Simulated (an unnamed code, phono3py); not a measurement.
# Scattering channels in MgO (Periclase, Fm-3m), one at a time, part 3 of 3

Aim: with force constants in hand, see how mesh, solver, isotopes and boundaries change the conductivity of MgO (Periclase).

Measurements to reproduce:
- thermal conductivity 60 W/m/K near room temperature (given in “Combining the AFLOW GIBBS and Elastic Libraries to efficiently and robustly screen thermo-mechanical properties of solids”, 2017, arXiv:1611.05714)
- thermal conductivity 60 W/m/K near room temperature (given in “Predicting the lattice thermal conductivity of solids by solving the Boltzmann transport equation: AFLOW - AAPL an automated, accurate and efficient framework”, 2017, arXiv:1611.05481)

The unnamed code and phono3py 4.10.0; DFT LDA, scalar-relativistic, plane waves, PAW; PAW set soft_1 (the session's first sound run).

So far, κ at 300 K (W/m/K): step 3 (relaxation-time solution) 62.4; step 7 (q-mesh of the transport sums 9×9×9) 56.3; step 8 (q-mesh of the transport sums 13×13×13) 59.6; step 9 (q-mesh of the transport sums 17×17×17) 61.7; step 10 (q-mesh of the transport sums 23×23×23) 62.7.

The database entry behind the starting cell differs from later determinations by our own check (about 0.1 % long), so it need not match the best structure at ambient conditions.

## Step 12: Direct solution of the linearised equation, third order supercell 4×4×4, supercell 4×4×4

Solving the linearised equation directly keeps the heat that normal processes pass on between modes; it is dearer, so the mesh may be smaller.

This step: DFT LDA, scalar-relativistic, plane waves, PAW; PAW set soft_1; phono3py on the unnamed code's force constants (phono3py 4.10.0).

Contents of phono3py.yaml:

```yaml
phono3py:
  version: "4.10.0"
  frequency_unit_conversion_factor: 15.633302
  symmetry_tolerance: 1.00000e-05

physical_unit:
  atomic_mass: "AMU"
  length: "angstrom"

space_group:
  type: "Fm-3m"
  number: 225
  Hall_symbol: "-F 4 2 3"

primitive_matrix:
- [  1.000000000000000,  0.000000000000000,  0.000000000000000 ]
- [  0.000000000000000,  1.000000000000000,  0.000000000000000 ]
- [  0.000000000000000,  0.000000000000000,  1.000000000000000 ]

supercell_matrix:
- [   4,   0,   0 ]
- [   0,   4,   0 ]
- [   0,   0,   4 ]

# [primitive_cell block left out]
unit_cell:
  lattice:
  - [     0.000000000000000,     2.080323008100000,     2.080323008100000 ] # a
  - [     2.080323008100000,     0.000000000000000,     2.080323008100000 ] # b
  - [     2.080323008100000,     2.080323008100000,     0.000000000000000 ] # c
  points:
  - symbol: Mg # 1
    coordinates: [  0.000000000000000,  0.000000000000000,  0.000000000000000 ]
    mass: 24.305000
    reduced_to: 1
  - symbol: O # 2
    coordinates: [  0.500000000000000,  0.500000000000000,  0.500000000000000 ]
    mass: 15.999000
    reduced_to: 2

# [supercell block left out]
phonon_supercell_matrix:
- [   4,   0,   0 ]
- [   0,   4,   0 ]
- [   0,   0,   4 ]

# [phonon_primitive_cell block left out]
# [phonon_supercell block left out]
nac:
  born_effective_charge:
  - # 1 (Mg)
    - [  1.968099259339330,  0.000000000000000,  0.000000000000000 ]
    - [  0.000000000000000,  1.968099259339330,  0.000000000000000 ]
    - [  0.000000000000000,  0.000000000000000,  1.968099259339330 ]
  - # 2 (O)
    - [ -1.968099259339330,  0.000000000000000,  0.000000000000000 ]
    - [  0.000000000000000, -1.968099259339330,  0.000000000000000 ]
    - [  0.000000000000000,  0.000000000000000, -1.968099259339330 ]
  dielectric_constant:
    - [  3.181286149622061,  0.000000000000000,  0.000000000000000 ]
    - [  0.000000000000000,  3.181286149622060,  0.000000000000000 ]
    - [  0.000000000000000,  0.000000000000000,  3.181286149622061 ]
  unit_conversion_factor: 14.399645
```

On the command line:

```bash
> phono3py phono3py.yaml --mesh 19 19 19 --lbte --isotope --ts 100 300 600
```

What it wrote:

```text
[banner, memory and clock lines left out]
Rust backend (phonors) using rayon (8 threads).
Running in phono3py.load mode.
Spglib version 2.8.0
----------------------------- General settings -----------------------------
Run mode: conductivity-LBTE
HDF5 data compression filter: gzip
Crystal structure was read from "phono3py.yaml".
Supercell (dim): [4 4 4]
Phonon supercell (dim-fc2): [4 4 4]
Primitive matrix:
  [1. 0. 0.]
  [0. 1. 0.]
  [0. 0. 1.]
Spacegroup: Fm-3m (225)
Use -v option to watch primitive cell, unit cell, and supercell structures.
NAC parameters were read from "phono3py.yaml".
fc3 was read from "fc3.hdf5".
fc2 was read from "fc2.hdf5".
----------------------------- Force constants ------------------------------
Max drift of fc3: -0.00000700 (xzx) -0.00000700 (xzx) -0.00000700 (xxz)
Max drift of fc2: 0.00001600 (xx) 0.00001600 (xx)
--------------------------- Calculation settings ---------------------------
Non-analytical term correction (NAC): True
NAC unit conversion factor:  14.39964
BZ integration: Tetrahedron-method
Temperatures: 100.0  300.0  600.0
Cutoff frequency: 0.01
Mesh sampling: [ 19 19 19 ]
Generating grid system ... [ 19 19 19 ]
fc3-r2q-transformation over three atoms: True
========================== Warning ==========================
 Phonon frequency of band index 1 at Gamma is calculated to be 0.013488.
 But this frequency is forced to be zero.
========================== Warning ==========================
 Phonon frequency of band index 2 at Gamma is calculated to be 0.013488.
 But this frequency is forced to be zero.
========================== Warning ==========================
 Phonon frequency of band index 3 at Gamma is calculated to be 0.013488.
 But this frequency is forced to be zero.
--------------------------- Phonon calculations ----------------------------
  PRB 50, 13035(R) (1994), PRB 55, 10355 (1997)
  G-cutoff distance: 1.58, Number of G-points: 307, Lambda: 0.29
Running harmonic phonon calculations...
------------------- Lattice thermal conductivity (LBTE) -------------------
Running heat capacity calculations...
Running velocity calculations...
Running isotope scattering calculations with tetrahedron method...
======================= Grid point 0 (1/220) =======================
q-point: ( 0.00  0.00  0.00)
Boundary mean free path (millimeter): 1000.000
Mass variance parameters: 7.40e-04 3.36e-05
Number of triplets: 220
Frequency     group velocity (x, y, z)     |gv|
   0.013   (   0.000    0.000    0.000)    0.000
   0.013   (   0.000    0.000    0.000)    0.000
   0.013   (   0.000    0.000    0.000)    0.000
  12.205   (   0.000    0.000    0.000)    0.000
  12.205   (   0.000    0.000    0.000)    0.000
  12.205   (   0.000    0.000    0.000)    0.000
======================= Grid point 1 (2/220) =======================
q-point: ( 0.05  0.00  0.00)
Boundary mean free path (millimeter): 1000.000
Mass variance parameters: 7.40e-04 3.36e-05
Number of triplets: 670
Frequency     group velocity (x, y, z)     |gv|
   1.303   ( -33.965   33.965   33.965)   58.830
   1.303   ( -33.965   33.965   33.965)   58.830
   2.208   ( -57.848   57.848   57.848)  100.196
  12.189   (   0.800   -0.800   -0.800)    1.386
  12.189   (   0.800   -0.800   -0.800)    1.386
  21.376   (   2.424   -2.424   -2.424)    4.199
[217 grid points left out]
======================= Grid point 1647 (220/220) =======================
q-point: (-0.26  0.47  0.21)
Boundary mean free path (millimeter): 1000.000
Mass variance parameters: 7.40e-04 3.36e-05
Number of triplets: 1810
Frequency     group velocity (x, y, z)     |gv|
  10.368   (  22.213    7.878    0.000)   23.569
  11.451   ( -26.041   21.468   -0.000)   33.749
  11.549   (   3.114  -23.966   -0.000)   24.167
  13.362   (  11.145   -0.193    0.000)   11.146
  15.081   (  -7.670   19.398    0.000)   20.859
  15.270   (   2.259  -19.908   -0.000)   20.036
=================== End of collection of collisions ===================
- Collision matrix shape (1, 3, 220, 6, 3, 220, 6, 3)
- Averaging collision matrix elements by phonon degeneracy [0.106s]
- Making collision matrix symmetric (Rust) [0.020s]
Diagonalize by scipy.linalg.lapack.dsyev sum=6.9e+01 d=0.0e+00 [75.497s]
Pinv by ignoring 1026/3960 dims under abs(eig)<1.0e-08 (np.dot) [0.015s]
----------- Thermal conductivity (W/m-k) with tetrahedron method -----------
#  T(K)        xx         yy         zz         yz         xz         xy
  100.0     289.627    289.627    289.627      0.000      0.000     -0.000
  (RTA)     272.354    272.354    272.354      0.000      0.000     -0.000
Diagonalize by scipy.linalg.lapack.dsyev sum=1.3e+02 d=-2.8e-14 [77.190s]
Pinv by ignoring 1026/3960 dims under abs(eig)<1.0e-08 (np.dot) [0.016s]
#  T(K)        xx         yy         zz         yz         xz         xy
  300.0      69.100     69.100     69.100      0.000      0.000     -0.000
  (RTA)      62.212     62.212     62.212      0.000      0.000     -0.000
Diagonalize by scipy.linalg.lapack.dsyev sum=2.5e+02 d=-2.8e-14 [80.323s]
Pinv by ignoring 1026/3960 dims under abs(eig)<1.0e-08 (np.dot) [0.018s]
#  T(K)        xx         yy         zz         yz         xz         xy
  600.0      37.506     37.506     37.506      0.000      0.000     -0.000
  (RTA)      33.440     33.440     33.440      0.000      0.000     -0.000
Thermal conductivity related properties were written into
"kappa-m191919.hdf5".
Eigenvalues of collision matrix were written into "coleigs-m191919.hdf5"
Summary of calculation was written in "phono3py.yaml".
```

Elapsed: 5.3 min, on 8 threads of Intel Xeon 6975P-C (Granite Rapids), shared host; peak memory 0.49 GiB.

This step gave:

```
κ at 300 K            : 69.1 W/m/K
κ xx, yy, zz at 300 K : 69.1, 69.1, 69.1 W/m/K
```

W/m/K. Kappa, by row:

| T (K) | xx | yy | zz | yz | xz | xy | RTA mean |
| --- | --- | --- | --- | --- | --- | --- | --- |
| 100 | 289.6 | 289.6 | 289.6 | 0 | 0 | 0 | 272.4 |
| 300 | 69.1 | 69.1 | 69.1 | 0 | 0 | 0 | 62.21 |
| 600 | 37.51 | 37.51 | 37.51 | 0 | 0 | 0 | 33.44 |

On this mesh the direct solution gives 69.1 W/(m K) at 300 K; the base run used another mesh, so the two can't be set side by side.

For the κ at 300 K, step 3 gave 62.4 W/m/K; this run, with q-mesh of the transport sums 19×19×19 and solver LBTE, gives 69.1 W/m/K (+11 %).

## Step 13: Two-phonon phase space, third order supercell 4×4×4, supercell 4×4×4

The two-phonon density of states counts the channels open to a mode, without matrix elements.

phono3py.yaml is that of step 12.

On the command line:

```bash
> phono3py phono3py.yaml --mesh 29 29 29 --jdos --gp 0 --num-freq-points 80
```

What it wrote:

```text
[banner, memory and clock lines left out]
Rust backend (phonors) using rayon (8 threads).
Running in phono3py.load mode.
Spglib version 2.8.0
----------------------------- General settings -----------------------------
Run mode: jdos
HDF5 data compression filter: gzip
Crystal structure was read from "phono3py.yaml".
Supercell (dim): [4 4 4]
Phonon supercell (dim-fc2): [4 4 4]
Primitive matrix:
  [1. 0. 0.]
  [0. 1. 0.]
  [0. 0. 1.]
Spacegroup: Fm-3m (225)
Use -v option to watch primitive cell, unit cell, and supercell structures.
NAC parameters were read from "phono3py.yaml".
fc3 was read from "fc3.hdf5".
fc2 was read from "fc2.hdf5".
----------------------------- Force constants ------------------------------
Max drift of fc3: -0.00000700 (xzx) -0.00000700 (xzx) -0.00000700 (xxz)
Max drift of fc2: 0.00001600 (xx) 0.00001600 (xx)
--------------------------- Calculation settings ---------------------------
Non-analytical term correction (NAC): True
NAC unit conversion factor:  14.39964
BZ integration: Tetrahedron-method
Cutoff frequency: 0.01
Number of frequency sampling points: 80
Mesh sampling: [ 29 29 29 ]
Generating grid system ... [ 29 29 29 ]
  PRB 50, 13035(R) (1994), PRB 55, 10355 (1997)
  G-cutoff distance: 1.58, Number of G-points: 307, Lambda: 0.29
--------------------------------- Joint DOS ---------------------------------
Running harmonic phonon calculations...
======================= Grid point 0 (1/1) =======================
q-point: ( 0.00  0.00  0.00)
Number of triplets: 680
Frequency
   0.013
   0.013
   0.013
  12.205
  12.205
  12.205
Tetrahedron method is used.
Calculations at 80 frequency points are divided into 8 batches.
1/8: [ 1  2  3  4  5  6  7  8  9 10]
2/8: [11 12 13 14 15 16 17 18 19 20]
3/8: [21 22 23 24 25 26 27 28 29 30]
4/8: [31 32 33 34 35 36 37 38 39 40]
5/8: [41 42 43 44 45 46 47 48 49 50]
6/8: [51 52 53 54 55 56 57 58 59 60]
7/8: [61 62 63 64 65 66 67 68 69 70]
8/8: [71 72 73 74 75 76 77 78 79 80]
JDOS is written into "jdos-m292929-g0.dat".
```

The job ended after 1.2 s (8 threads; peak memory 0.13 GiB; 2 s of CPU time).

Table of joint density of states at Gamma by frequency; read off at these points:

```
frequency (THz)  absorption class (1/THz)  decay class (1/THz)
            0.0                         0                    0
            1.1                      4.45               5.6e-4
            2.2                      2.95              0.00304
            3.3                      4.64              0.00780
            3.8                      5.12               0.0107
            4.9                      3.25               0.0186
            6.0                      2.26               0.0286
            7.1                      1.73               0.0415
            8.2                      1.21               0.0583
            9.3                     0.589               0.0788
           10.3                     0.406                0.105
           11.4                     0.293                0.138
           12.5                     0.226                0.181
           14.2                     0.150                0.306
           15.2                     0.110                0.453
           16.3                    0.0770                0.700
           17.4                    0.0495                 1.18
           18.5                    0.0278                 1.36
           19.6                    0.0119                 1.97
           20.7                         0                 2.06
           22.3                         0                 2.59
           23.4                         0                 2.69
           24.5                         0                 2.48
           25.6                         0                 4.74
           26.7                         0                 4.42
           27.8                         0                 1.48
           28.9                         0                 1.41
           30.5                         0                 4.13
           31.6                         0                0.904
           32.7                         0                0.662
           33.8                         0                0.142
           34.9                         0                0.109
           35.9                         0               0.0857
           37.0                         0               0.0722
           38.1                         0               0.0615
           39.8                         0               0.0469
           40.8                         0               0.0367
           41.9                         0               0.0243
           43.0                         0                    0
```

Distinct peaks of the joint density of states at Gamma (absorption class) stand at 1.1 and 3.8 THz; the one at 3.81 THz is strongest.

## Step 14: An input with a fault, third order supercell 4×4×4, supercell 4×4×4

This input was changed on purpose, to see how the program answers.

phono3py.yaml is that of step 13.

On the command line:

```bash
> phono3py phono3py.yaml --mesh 13 13 13 --br --boundary-mfp 0.0001 --ts 300
```

What it wrote:

```text
[banner, memory and clock lines left out]
Rust backend (phonors) using rayon (8 threads).
Running in phono3py.load mode.
Spglib version 2.8.0
----------------------------- General settings -----------------------------
Run mode: conductivity-RTA
HDF5 data compression filter: gzip
Crystal structure was read from "phono3py.yaml".
Supercell (dim): [4 4 4]
Phonon supercell (dim-fc2): [4 4 4]
Primitive matrix:
  [1. 0. 0.]
  [0. 1. 0.]
  [0. 0. 1.]
Spacegroup: Fm-3m (225)
Use -v option to watch primitive cell, unit cell, and supercell structures.
NAC parameters were read from "phono3py.yaml".
fc3 was read from "fc3.hdf5".
fc2 was read from "fc2.hdf5".
----------------------------- Force constants ------------------------------
Max drift of fc3: -0.00000700 (xzx) -0.00000700 (xzx) -0.00000700 (xxz)
Max drift of fc2: 0.00001600 (xx) 0.00001600 (xx)
--------------------------- Calculation settings ---------------------------
Non-analytical term correction (NAC): True
NAC unit conversion factor:  14.39964
BZ integration: Tetrahedron-method
Temperature:  300.0
Cutoff frequency: 0.01
Mesh sampling: [ 13 13 13 ]
Generating grid system ... [ 13 13 13 ]
fc3-r2q-transformation over three atoms: True
========================== Warning ==========================
 Phonon frequency of band index 1 at Gamma is calculated to be 0.013488.
 But this frequency is forced to be zero.
========================== Warning ==========================
 Phonon frequency of band index 2 at Gamma is calculated to be 0.013488.
 But this frequency is forced to be zero.
========================== Warning ==========================
 Phonon frequency of band index 3 at Gamma is calculated to be 0.013488.
 But this frequency is forced to be zero.
--------------------------- Phonon calculations ----------------------------
  PRB 50, 13035(R) (1994), PRB 55, 10355 (1997)
  G-cutoff distance: 1.58, Number of G-points: 307, Lambda: 0.29
Running harmonic phonon calculations...
-------------------- Lattice thermal conductivity (RTA) --------------------
Running heat capacity calculations...
Running velocity calculations...
======================= Grid point 0 (1/84) =======================
q-point: ( 0.00  0.00  0.00)
Boundary mean free path (micrometer): 0.00010
Number of triplets: 84
Frequency     group velocity (x, y, z)     |gv|
   0.013   (   0.000    0.000    0.000)    0.000
   0.013   (   0.000    0.000    0.000)    0.000
   0.013   (   0.000    0.000    0.000)    0.000
  12.205   (   0.000    0.000    0.000)    0.000
  12.205   (   0.000    0.000    0.000)    0.000
  12.205   (   0.000    0.000    0.000)    0.000
======================= Grid point 1 (2/84) =======================
q-point: ( 0.08  0.00  0.00)
Boundary mean free path (micrometer): 0.00010
Number of triplets: 231
Frequency     group velocity (x, y, z)     |gv|
   1.893   ( -33.374   33.374   33.374)   57.805
   1.893   ( -33.374   33.374   33.374)   57.805
   3.217   ( -57.270   57.270   57.270)   99.194
  12.172   (   1.137   -1.137   -1.137)    1.969
  12.172   (   1.137   -1.137   -1.137)    1.969
  21.324   (   3.526   -3.526   -3.526)    6.108
[81 grid points left out]
======================= Grid point 605 (84/84) =======================
q-point: ( 0.69  0.46  0.23)
Boundary mean free path (micrometer): 0.00010
Number of triplets: 595
Frequency     group velocity (x, y, z)     |gv|
  10.296   (   0.000    1.175   20.627)   20.660
  11.131   (  -0.000   26.768    4.726)   27.182
  11.887   (  -0.000  -16.321  -22.105)   27.477
  13.316   (   0.000   -3.359   12.577)   13.017
  14.942   (  -0.000   19.953    3.141)   20.198
  15.427   (  -0.000  -18.665   -8.787)   20.630
=================== End of collection of collisions ===================
----------- Thermal conductivity (W/m-k) with tetrahedron method -----------
#  T(K)        xx         yy         zz         yz         xz         xy
  300.0       0.316      0.316      0.316      0.000      0.000     -0.000

Thermal conductivity related properties were written into
"kappa-m131313.hdf5".
Summary of calculation was written in "phono3py.yaml".
```

Run time: 9.1 s. Hardware: 8 threads; peak memory 0.09 GiB.

The run finished. A setting was moved off its sound value on purpose, so it serves as a test and not as the result.

The fault put into the input: a boundary length far too short, shorter than a bond, with which κ at 300 K comes out at 0.316 W/(m K).

## Step 15: Summary of results

| Quantity | Value |
| --- | --- |
| κ at 300 K, RTA, natural isotopes, mesh 25×25×25 | 62.4 W/m/K |
| κ at 300 K, RTA, pure, mesh 25×25×25 | 75.2 W/m/K |
| κ at 300 K, LBTE, mesh 19×19×19 | 69.1 W/m/K |

What this shows: On these constants κ of MgO (Periclase) at 300 K is 62.4 W/(m K) in the base run, by relaxation time. The full solution gives 69.1 W/(m K) (phono3py, mesh 19×19×19). On the same constants and mesh the unnamed code's figure, which includes its coherence part, and phono3py's, which doesn't, differ by up to 1.5 %; no usable coherence part from phono3py is at hand on this mesh. The last step of the mesh series (17 to 23) moves κ at 300 K by +1.6 %, while the coarsest mesh gives 104 % of the densest value. Normal processes make 69 % of the three-phonon scattering at 300 K, weighting modes by their heat capacity. A measured thermal conductivity near room temperature is 60 W/m/K (arXiv:1611.05714); the calculated 69.1 W/m/K differs by +15 %. Four-phonon, defect and boundary scattering, which are left out, would lower the calculated value; thermal expansion is left out too. The PAW files were made for PBE and are used here under another functional, for which the program regenerates the frozen cores.

[Logs are printed without paths, hosts, clocks, repeated set-up lines and the standing remarks that a program may print on its own settings, such as how far it seeks lower states.]

[Hosts, paths, dates, database ids (printed as entryN), source tags and the programs' standing remarks are cut or masked in the printed files.]

[A step with changed settings may run another functional than the one named; its input shows which.]

[Pressures of single members of a volume series are the stress at the run's cutoff; with an incomplete basis they can lie off −dE/dV of the same runs, and they are not shown converged.]
